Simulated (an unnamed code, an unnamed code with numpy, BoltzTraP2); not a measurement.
# GeS: Seebeck coefficient, 600 K against p-type doping, fitted and tested on a withheld row

System: GeS, 4 Ge and 4 S in the cell, space group Pnma. Cell as run: a = 10.481, b = 3.646, c = 4.299 Å, angles 90.0, 90.0, 90.0°, 8 atoms. From the study “Carriers in GeS”.

Method: DFT PBE, scalar-relativistic, plane waves, PAW (unnamed code). Settings shared by all rows: cutoff 420 eV, Gaussian occupations. At 300 K and 1e18 cm⁻³ the electrons give a Lorenz number of 2.19e-8 V²/K², against 1.86e-8 for one parabolic band: non-parabolic or further bands raise it, and so does an edge that the interpolation resolves poorly, so the value is rough. Semilocal functionals usually give gaps that are too small, and light masses that are too light along with them. Spin–orbit coupling is left out, which can shift and split bands of the heavier elements. The cell is held at the given size, where this functional leaves a pressure of 1.8 GPa; gaps, masses and elastic constants belong to that cell.

Boltzmann transport in rigid bands with a constant relaxation time, without phonon drag. Mean of the diagonal.

The table, with one value held back:

```csv
p-type doping (cm⁻³),"Seebeck coefficient, 600 K (μV/K)"
1.000e17,887.4
1.000e18,696.6
3.000e18,602.1
1.000e19,498.8
3.000e19,405.3
1.000e20,?
3.000e20,219.8
1.000e21,136.5
```

Q: Choose a law, fit it, and give the withheld Seebeck coefficient, 600 K (p-type doping = 1.000e20 cm⁻³).

**Law.** For a non-degenerate semiconductor the Seebeck coefficient moves by (k/e) ln 10 = 198 μV/K for each decade of carriers, a straight line in log10 n. Only rows with |S| over 200 μV/K (a picked bound, near the onset of degeneracy) and past any maximum of |S| are used. In symbols, S = c0 + c1 log10 n, with Seebeck coefficient, 600 K in μV/K.

**Fit.** Least squares on 6 rows: the means are 18.7385 for log10 n and 551.667 for the value; the sums about the means are Sxx = 7.27229 and Sxy = -1402.76. So c1 = Sxy/Sxx = -192.891 and c0 = 551.667 − c1 × 18.7385 = 4166.16.

```csv
p-type doping (cm⁻³),log10 n,computed,fit,computed − fit
1.000e17,17,887.4,887.01,0.39
1.000e18,18,696.6,694.12,2.48
3.000e18,18.477,602.1,602.11,-0.01
1.000e19,19,498.8,501.23,-2.43
3.000e19,19.477,405.3,409.22,-3.92
3.000e20,20.477,219.8,216.33,3.47
```

The slope is -193 μV/K a decade, 97 % of the non-degenerate 198.

**Prediction.** At p-type doping = 1.000e20 cm⁻³, log10 n = 20, so the law predicts 308.34 μV/K. The computed value is 305.4 μV/K, 2.94 below the prediction (1.0 % of it). The row lies between fitted rows, so this is an interpolation. The miss is about equal to the rms residual of the fit, 2.57.

Wall times in the study that this comes from, which may hold more runs than are used here (unnamed code, PBE, GeS, 8 atoms, cutoff 420 eV), all on 4 threads of Arm Neoverse V2, shared host:

| run | k-mesh | dense mesh | runs | wall time |
| --- | --- | --- | --- | --- |
| SCF | 2×6×4 | – | 1 | 5.1 s |
| relaxation of atoms | 4×8×6 | – | 1 | 34 s |
| SCF, dense-mesh levels and bands, from a saved state | 4×8×6 | 6×14×12 | 1 | 26 s |
| SCF and states at listed k-points, from a saved state | 4×8×6 | – | 3 | 10 to 26 s each |

[Launcher and loader lines and one remark on files are left out of these logs.]

[Logs are printed without paths, hosts, clocks, repeated set-up lines and the standing remarks that a program may print on its own settings, such as how far it seeks lower states.]

[Hosts, paths, dates, database ids (printed as entryN), source tags and the programs' standing remarks are cut or masked in the printed files.]
